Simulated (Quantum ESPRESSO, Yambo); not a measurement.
Diamond (Fd-3m, 2 atoms a cell), treated twice.

```cif
data_structure
_symmetry_space_group_name_H-M 'P 1'
_symmetry_Int_Tables_number 1
_cell_length_a 2.5221
_cell_length_b 2.5221
_cell_length_c 2.5221
_cell_angle_alpha 60.000
_cell_angle_beta 60.000
_cell_angle_gamma 60.000
_cell_volume 11.34
loop_
_atom_site_label
_atom_site_type_symbol
_atom_site_fract_x
_atom_site_fract_y
_atom_site_fract_z
_atom_site_occupancy
C1 C 0.00000 0.00000 0.00000 1
C2 C 0.25000 0.25000 0.25000 1
```

The cell and positions come from the Crystallography Open Database and are kept as given unless a step says otherwise.

The first (Yambo, G0W0 on PBE, norm-conserving files, 6×6×6 mesh, 51 bands, screening to 210.9 eV, Godby-Needs plasmon pole) moved the gap on the mesh from 4.21 eV to 5.49 eV.

Q: What gap does the second give (Yambo, evGW on PBE, norm-conserving files, 6×6×6 mesh, 51 bands, screening to 210.9 eV, Godby-Needs plasmon pole, carried to self-consistency)?

5.91 eV, that is +0.42 eV from the first. Updating W too weakens the screening and widens the gap further.

The 6×6×6 mesh is coarse for this cell, which bears on the long-range parts of exchange and screening.

Wall times in the study that this comes from, which may hold more runs than are used here (PBE, C, 2 atoms, cutoff 74 Ry), all on 8 MPI ranks of Arm Neoverse V1, shared host:

| program | run | k-mesh | bands | runs | wall time |
| --- | --- | --- | --- | --- | --- |
| Quantum ESPRESSO's pw.x | SCF | 10×10×10 | – | 1 | 1.6 s |
| Quantum ESPRESSO's pw.x | states at fixed density | 6×6×6 | 51 | 1 | 1.5 s |

Each time is that of one step. Some steps read the files of earlier runs, which need not all be listed here.

[Paths, hosts, dates, memory and timing lines, banners, echoed tables and standing remarks are left out of the program output.]

[Logs are printed without paths, hosts, clocks, repeated set-up lines and the standing remarks that a program may print on its own settings, such as how far it seeks lower states.]

[Runs of the session that timed out or met a known fault of the program may be left out.]

[Hosts, paths, dates, database ids (printed as entryN), source tags and the programs' standing remarks are cut or masked in the printed files.]

[This study's Quantum ESPRESSO runs used version 7.5.]
